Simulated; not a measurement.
# AlN (F-43m): Na_Al, q = +1, part 2 of 2

One charge state (+1) of a substitutional impurity in AlN (F-43m), run in a cell of 54 host atoms with 1 Al taken out and 1 Na put in.

Plane-wave PAW DFT, r2SCAN; relaxation and single points of a defect supercell at fixed charge in a uniform background.

So far: The starting structure; Relaxing the atoms, r2SCAN.

## Step 3: Single point on the relaxed structure

Level of this step: plane-wave PAW DFT, r2SCAN; single point of a charged defect supercell on the structure relaxed with r2SCAN; PAW set soft_1.

Defect states can disperse in a cell of this size, so the energy is taken again at a 2×2×2 shifted mesh, on the relaxed structure. This run also reports how far each state near the gap is spread, and the spin density at the nuclei.

The sampling is now a 2×2×2 shifted mesh.

File qp1_M1.point/input.yaml:

```yaml
crystal:
  checkpoint: "../qp1_M1.relax.run"
  host: checkpoint
total_charge: 1
basis:
  ecutwfc: 500
  xc_grid: 2
hamiltonian:
  xc: r2scan
  pseudopotentials: { kind: paw, paw: { folder: soft_1 } }
kpoints:
  mp_grid: { grid: [2, 2, 2], shift: [0.5, 0.5, 0.5] }
magnetization:
  spin_polarized: true
  initial_magnetization: 1
  spin_locking: { lock_magnetization: hard }
scf:
  occupations: { method: fermi_dirac, width: 0.01 }
  max_iter: 60
output:
  forces: true
  eigenvalues: true
  charged_corrections:
    epsilon: 4.64
    static_epsilon: 8.51
    defect_position: [0.333333, 0.666667, 0.666667]
  eigenstates: { localisation: true }
  populations: true
  efg: {}
  band_densities: [{ bands: [v1, v1] }, { bands: [c1, c1] }]
  write_density: true
  write_potential: true
  volumetric_format: npy
  elf: true
checkpoint:
  read: "../qp1_M1.relax.run"
  write: "../qp1_M1.point.run"
  compress: false
  write_wavefunctions: false
  write_every: 100000
```

Launch:

```sh
$ dft run input.yaml --threads 4 --pin off --max-ram 7536MiB --backend cpu --events-out ev --progress --plain --runs-dir out
```

Numbers of over 12 decimals in the logs are rounded to 6 here.

The log of the run:

```text
[...]
crystal.checkpoint: the structure is that of <dir>, a `relax` run, at its step 6: its result, under r2scan at a charge of 1 e; 54 atoms read, 0 with a starting moment; crystal.structure_sha256 for this input is
[...]
Crystal: 54 atoms, lattice volume = 563.102 Å³
Basis set: ecut = 500 eV, 14331 PW (Γ), exchange–correlation on 144×144×144 points (8 copies of the dense FFT grid, shifted against one another)
Bands: 165, of which v1, the nominal top of the filled ones, is band 111 counted from 1 (110 counted from 0)
Symmetry: 1 space group operations
[...]
k-points: 4 of 8 (time reversal used)
[...]
Stability of the state it starts from, as read at its close in the collinear treatment: not read, because the mixer in use, unlike msr1, does not test its closes by its own steps (another_mixer); its run was given moments
Starting moments: Σ|m| = 1 μB on 54 of 54 sites; this step starts from the density that it was given
[...]
SCF iter  10: F=-26015.865565 eV  HF=-26015.865565 eV  |F-HF|=7.17e-10  |Δ(HF+E_count)|=   1.17e-8  Δρ=1.21e-6 (↑1.21e-6 ↓1.17e-6)  dr2=1.80e-8  dr2_τ=3.21e-10  dr2_m=4.68e-10  M=1.000 μB ∫|m|=3.004 μB  ethr=2.95e-11  ⟨swp⟩=6.8  Hψ=5973  notcnv=0
SCF 1 converged in 10 iterations: F = -26015.865565 eV  dr2 = 1.80e-8
[...]
this state was not tested for a lower state beside it, because the mixer in use, unlike msr1, does not test its closes by its own steps (another_mixer; see scf.mixing.algorithm and scf.lower_state_search)
SCF converged after 10 iterations
Magnetization: 1.0000 μB (111.0000 up, 110.0000 down)
Absolute magnetization: 3.0134 μB (∫|ρ↑−ρ↓|, with the PAW one-centre terms)
[...]
Per-site moments (μB) at R_I (Å): [(-2.4228165232696702e-5, 0.779177), (0.000530146, 0.777395), (1.4937186690109474e-5, 0.779626), [... 51 left out ...]
Free energy (F): -26015.865565 eV
[...]
Internal energy: -26015.865565 eV  (E = F + TS)
E sigma→0 (E₀):  -26015.865565 eV
Fermi energy:    7.245253 (↑ 7.165243, ↓ 7.245253) eV
[...]
--- Forces (eV/Å), atoms counted from 1 ---
  atom   1  Al     0.03824300     0.03400193     0.03219527
  atom   2  N     -0.04652559    -0.04250709    -0.04744926
  [... 2 atoms left out ...]
  atom   5  Al     0.05821323     0.01036173    -0.06274406
  [... 7 atoms left out ...]
  atom  13  Al     0.05918515    -0.06186680     0.01127671
  [... 3 atoms left out ...]
  atom  17  Al     0.02640479     0.08351114     0.08568653
  atom  18  N     -0.06741149     0.01258507     0.01185734
  [... 6 atoms left out ...]
  atom  25  Al    -0.06091842     0.06160158     0.01069658
  [... 4 atoms left out ...]
  atom  30  N      0.00884011    -0.06785738     0.01279805
  [... 3 atoms left out ...]
  atom  34  N      0.00844705     0.00880636    -0.06500512
  atom  35  Na    -0.02901095    -0.02854725    -0.02758286
  atom  36  N     -0.04761202    -0.05050814    -0.05103127
  [... 10 atoms left out ...]
  atom  47  Al     0.01141652     0.05941821    -0.06273006
  [... 7 atoms left out ...]
  max |Σ_I F_I| component: 3.54e-2 eV/Å
--- PAW observables at the nuclei: V_zz in 10²¹ V/m², potentials from the cell's mean, atoms counted from 1 ---
  [... 8 lines on atoms farther from the defect left out ...]
  atom   5  Al V_zz =    -0.888374   η = 0.9145   by run symmetry: allowed
            electrostatic potential = -1230.958090 V   contact ρ = 10108.257706 e/Å³   contact ρ_s (e/Å³): all electrons -0.130682, valence -0.128430
  [... 14 lines on atoms farther from the defect left out ...]
  atom  13  Al V_zz =    -0.886499   η = 0.9136   by run symmetry: allowed
[...]
atom  17  Al V_zz =    +0.853398   η = 0.8978   by run symmetry: allowed
[...]
atom  18  N  V_zz =    +6.290736   η = 0.0028   by run symmetry: allowed
[...]
atom  25  Al V_zz =    -0.885104   η = 0.9124   by run symmetry: allowed
[...]
atom  30  N  V_zz =    +6.276383   η = 0.0027   by run symmetry: allowed
[...]
atom  34  N  V_zz =    +6.253760   η = 0.0025   by run symmetry: allowed
[...]
atom  35  Na V_zz =    +0.255396   η = 0.0077   by run symmetry: allowed
[...]
atom  36  N  V_zz =    +9.643114   η = 0.0001   by run symmetry: allowed
[...]
atom  47  Al V_zz =    -0.887764   η = 0.9128   by run symmetry: allowed
[...]
--- Charged-cell corrections in eV (Makov–Payne, q = +1.000 e, ε = 4.640 of the electrons, 8.510 with the ions) ---
[...]
E_corr1          = +0.542727  (monopole, q²α_M/2εL)
  F Makov-Payne    = n/a  (the rows are of the electrons' constant alone; dft place-levels tells what screens the charge)
[...]
--- Band table (eV; the first three rows and the last of 8) ---
[...]
[... further k-points left out ...]
--- Löwdin populations: 54 sites ---
  site symbol       q [e]    m [muB]
     0     Al      1.8716    -0.0002
     1      N      6.0386     0.0007
  [... 2 atoms left out ...]
     4     Al      1.8909    -0.0177
  [... 7 atoms left out ...]
    12     Al      1.8910    -0.0177
  [... 3 atoms left out ...]
    16     Al      1.8863    -0.0167
    17      N      5.8951     0.5555
  [... 6 atoms left out ...]
    24     Al      1.8910    -0.0177
  [... 4 atoms left out ...]
    29      N      5.8955     0.5544
  [... 3 atoms left out ...]
    33      N      5.8963     0.5525
    34     Na      8.1884    -0.0098
    35      N      5.7871    -0.7881
  [... 10 atoms left out ...]
    46     Al      1.8909    -0.0177
  [... 7 atoms left out ...]
  spilling = 0.007547 (of n_electrons = 221.000000)
--- Band densities, each state counted as filled ---
  window                                       electrons  max residual (eV)  cut levels
  bands: [v1, v1]                    1.000000 + 1.000000             1.9e-4           1
  bands: [c1, c1]                    1.000000 + 1.000000             2.1e-4           0
```

Wall time 3.4 min (4 threads of Arm Neoverse N1, shared host); peak memory 3 GiB; 13 min of CPU time.

Under r2SCAN at a 2×2×2 shifted mesh the largest force component on this structure is 0.10 eV/Å, so it isn't at rest in these settings.

From eigenstates.tsv, first k-point; energies on the run's zero. The participation number counts the atoms that a state is spread over, of 54; bands count from 0.

```
spin  band  energy (eV)  occupation  participation  largest share on  share
down   104        6.295        1.00           30.4               N32   0.07
down   105        6.295        1.00           30.3               N54   0.07
down   106        6.321        1.00           20.4               N42   0.10
down   107        6.490        1.00           28.0                N2   0.06
down   108        6.490        1.00           27.9               N40   0.06
down   109        6.683        1.00           10.0               N34   0.16
down   110        7.955        0.00            4.3               N34   0.42
down   111        7.958        0.00            4.3               N18   0.38
down   112       11.763        0.00           49.6               Al9   0.03
down   113       11.908        0.00           47.7              Al11   0.03
down   114       11.909        0.00           47.7              Al27   0.03
  up   105        6.269        1.00           28.6               N12   0.08
  up   106        6.269        1.00           28.6               N28   0.07
  up   107        6.393        1.00           23.2               N18   0.11
  up   108        6.394        1.00           23.2               N34   0.11
  up   109        6.576        1.00           21.3               N18   0.12
  up   110        6.576        1.00           21.1               N34   0.12
  up   111        7.747        0.00            2.6               N36   0.61
  up   112       11.786        0.00           49.5               Al9   0.03
  up   113       11.901        0.00           47.7              Al11   0.03
  up   114       11.901        0.00           47.7              Al27   0.03
  up   115       11.992        0.00           52.8               N36   0.03
```

Under r2SCAN at the first k-point of a 2×2×2 shifted mesh, the highest filled state is spin down, spread over 10 of 54 atoms, and the lowest empty one, 1.06 eV above it, is spin up, spread over 3 of 54 atoms.

Löwdin populations of the atoms near the centre, and their excess over far atoms of the same element, which can also hold differences between inequivalent host sites (the log counts sites from 0):

```csv
atom,distance from the centre (Å),electrons,excess
Na35,0.04,8.188,-
N18,2.17,5.895,-0.135
N30,2.17,5.896,-0.135
N34,2.18,5.896,-0.134
N36,2.23,5.787,-0.243
Al13,3.12,1.891,0.020
Al25,3.12,1.891,0.020
Al5,3.13,1.891,0.020
```

The largest moments in the atoms' spheres: N36 -0.53, N18 0.37, N30 0.37, N34 0.37, N42 0.08, N20 0.08 μB.

Spin density in the ac plane at fractional y = 0.667, through the centre, with atoms of Al and Na within 0.45 Å of it.

Ten even steps from '_' (-0.12 e/Å³) to '@' (0.10 e/Å³), each cell a mean:
```
++++++++++++++++++++++++++++++++++++++++++++++++++++
++++++++++++++++++++++++++++++++++++++++++++++++++++
++++++++++++++++++++++++++++++++++++++++++++++++++++
++++******++++++======++++==++++++++++++++++++++++++
++++##%%##**++++==--....==++++++++++++++++++++++++++
++++##@@%%**++++++==::__..++++++++++++++++++++++++++
++++**##%%**++++++++==::::--++++++++++++++++++++++++
++++++******++++**++++======++++++++++++++++++++++++
++++++++++++++++++**++++++++++++++++++++++++++++++++
++++++++++++++++++++++++++++++++++++++++++++++++++++
++++++++++++++++++******++++++++++++++++++++++++++++
++++++++++++++++++**%%##**++++++++++++++++++++++++++
++++++++++++++++++**%%@@%%**++++++++++++++++++++++++
++++++++++++++++++++**%%##**++++++++++++++++++++++++
++++++++++++++++++++++++++++++++++++++++++++++++++++
++++++++++++++++++++++++++++++++++++++++++++++++++++
++++++++++++++++++++++++++++++++++++++++++++++++++++
++++++++++++++++++++++++++++++++++++++++++++++++++++
++++++++++++++++++++++++++++++++++++++++++++++++++++
++++++++++++++++++++++++++++++++++++****++++++++++++
++++++++++++++++++++++++++++++++++++++**++++++++++++
++++++++++++++++++++++++++++++++++++++++++++++++++++
++++++++++++++++++++++++++++++++++++++++++****++++++
++++++++++++++++++++++++++++++++++++++++++++++++++++
```
Columns run along a (9.3 Å), rows up along c (9.3 Å). Atoms in or near the plane, at fractional coordinates: Al at (0.00, 0.00), Al at (0.00, 0.33), Al at (0.00, 0.66), Al at (0.33, 0.01), Al at (0.33, 0.33), Na at (0.34, 0.67), Al at (0.67, 0.00), Al at (0.67, 0.33), Al at (0.68, 0.66).

Electrostatic potential energy in the ac plane at fractional y = 0.667, through the centre, with atoms of Al and Na within 0.45 Å of it. With pseudopotentials it is smooth inside the atoms' cores, unlike the true potential.

Ten even steps from '_' (-8 eV) to '@' (15 eV), each cell a mean:
```
%%++__==####==..==##::..++##**::::##%%::::**##++..--
....__==**##**==..____..++####**::....__::**####++::
==--==++**####**++==--==**######**==--::==**######**
**++**##############**++**##########**++**##########
**====**####******##**++==****++++****--..++****++++
--++==**##**++::--++****++++++::..::==--..--++--....
--::++####**--______==**##**==__--==::--==++++..::++
@@--::**####==________++####++..++@@##..--****::::@@
%%++..==####**::______--**##**--..##%%--..****++..==
::..__==**####**--....==**####**--..::....++****==..
--::--++##########**++**########**==--::--**####**++
**++++**############################**++++**########
**++::--****++++**####**####**++++****--..++**++==++
::==::..==++::....==**====**++....::==--__::++--__..
--::====++==..::==::--++==++==__--==::--==++++::..++
@@==::++##++..==@@%%..--****++..**@@##..==****--::%%
%%**..==##**--..**@@--..++##**--::##%%::..**##++..==
....__--**##**--..::....++####**::..::....++####++..
==::--++**####**==--::--**######**==::::==**######**
##++++**####********++++**##########**++++####****##
**++..::****====++**==..==****++++****--::++**++==++
::==::__====..__..::==....++==..__::==--__--++::____
--..====++==..==**--::====++--__====..--++++++..::**
@@==::**##**..==@@@@::--**##==..##@@**..++##**--::@@
```
Columns run along a (9.3 Å; values clipped at the 3rd and 97th percentile), rows up along c (9.3 Å). Atoms in or near the plane, at fractional coordinates: Al at (0.00, 0.00), Al at (0.00, 0.33), Al at (0.00, 0.66), Al at (0.33, 0.01), Al at (0.33, 0.33), Na at (0.34, 0.67), Al at (0.67, 0.00), Al at (0.67, 0.33), Al at (0.68, 0.66).

Valence density in the ac plane at fractional y = 0.667, through the centre, with atoms of Al and Na within 0.45 Å of it. It is the smooth field of the valence electrons, not physical close to the nuclei.

Ten steps, logarithmic in the rise over the least value, from '_' (0 e/Å³) to '@' (17 e/Å³), each cell a mean:
```
______........________..........________..........__
......__________..........________........______....
::::::..________....::::::..____....::::::..______..
------::..________..::----::..__..::------::..____..
----==--..________..::------::....::--====--::......
::------::....----....::----::......::======--::....
..::::::....::**%%**::..::::::..____..--------::..__
__........__::##@@@@**..__......______..::::::::..__
______..______==%%@@##::________________..........__
......__________--++++::__________........________..
::::::..__________......________....::::::..______..
::------::________........______..::------::..____..
::--====--::..__....::--::....__..::--====--::..__..
::--======::..__..::--------::..__..::======--::....
..::--------::____..::--==--::..____..--------::..__
__..::::::::..______..::----::..______..::::::::..__
______........________..........________..........__
........________..........______..........________..
::::::....______..::::::..______....::::::..______..
::------::..____..::----::..____..::------::..____..
::--====--::......::====--::..__..::--====--::..__..
::--======::..__..::--====--::..__..::======--::....
..::--------::____..::------::..____..--------::..__
____..::::::..______..::::::::..______..::::::::..__
```
Columns run along a (9.3 Å), rows up along c (9.3 Å). Atoms in or near the plane, at fractional coordinates: Al at (0.00, 0.00), Al at (0.00, 0.33), Al at (0.00, 0.66), Al at (0.33, 0.01), Al at (0.33, 0.33), Na at (0.34, 0.67), Al at (0.67, 0.00), Al at (0.67, 0.33), Al at (0.68, 0.66).

From the caveats of place-levels on the r2SCAN run of this state at a 2×2×2 shifted mesh, each cut to its opening words:

- charge +1 (1 μB): its alignment with the host at atomic sites is doubtful: the mean over the far sites moves by -0.0693 eV from their farther parts to their nearer, more than [...]
- charge +1 (1 μB): flagged: stability check not made

## Step 4: What came out

| Property | Result |
| --- | --- |
| charge | +1 |
| total moment | 1.00 μB, locked in the input |
| energy over the lowest state of this charge, uncorrected | 0.15 eV |
| energy gained in the first finished relaxation of this state as set up | 4.29 eV, from the randomly displaced start |
| largest displacement from the ideal sites | 0.34 Å |
| neighbours of Na35 | N 2.19, N 2.19, N 2.19, N 2.19, Al 3.12, Al 3.12, Al 3.12, Al 3.13, Al 3.13, Al 3.13, Al 3.13, Al 3.13, Al 3.13, Al 3.17 Å |
| correction by place-levels, image charge and alignment (r2SCAN) | 0.16 eV |
| move of Na35 off its site | 0.05 Å |
| highest filled state at the first k-point | spin down, spread over 10 of 54 atoms |
| lowest empty state at the first k-point | 1.06 eV above it, spin up, spread over 3 of 54 atoms |
| largest moment in an atom's sphere | -0.53 μB on N36 |

What this shows: At charge +1 the cell relaxes by 4.29 eV from its start (a figure that depends in part on that start) in its first finished relaxation; after the last one (r2SCAN) atoms stand up to 0.34 Å from the ideal sites; at the first k-point the highest filled state is spread over 10 of 54 atoms and the lowest empty one lies 1.06 eV above it. place-levels (r2SCAN) holds charge +1 at 3 μB (lowest) and 1 μB (0.15 eV over the lowest), and puts (+1/0) at 0.64 eV above the valence top, with a gap of 3.92 eV. Another run of this charge, with another spin or start, lies 0.15 eV lower under r2SCAN at a 2×2×2 shifted mesh, a margin that sampling or further relaxation can turn. The energy fell by 4.291 eV from the randomly displaced start; against the sites as typed, N36 ends farthest off, by 0.34 Å, once the mean shift is taken out. What this leaves open: r2SCAN makes the gap too small and tends to spread out bound carriers; force components of up to 0.10 eV/Å remain in a run at the final settings.

[Logs are printed without paths, hosts, clocks, repeated set-up lines and the standing remarks that a program may print on its own settings, such as how far it seeks lower states.]

[Hosts, paths, dates, database ids (printed as entryN), source tags and the programs' standing remarks are cut or masked in the printed files.]

[A defect's name tells the site on which it was built; relaxed atoms can leave that site.]

[For some hosts the program warned that the k-mesh of the response run may be too coarse for force constants and the static dielectric constant; such warnings are not shown here.]
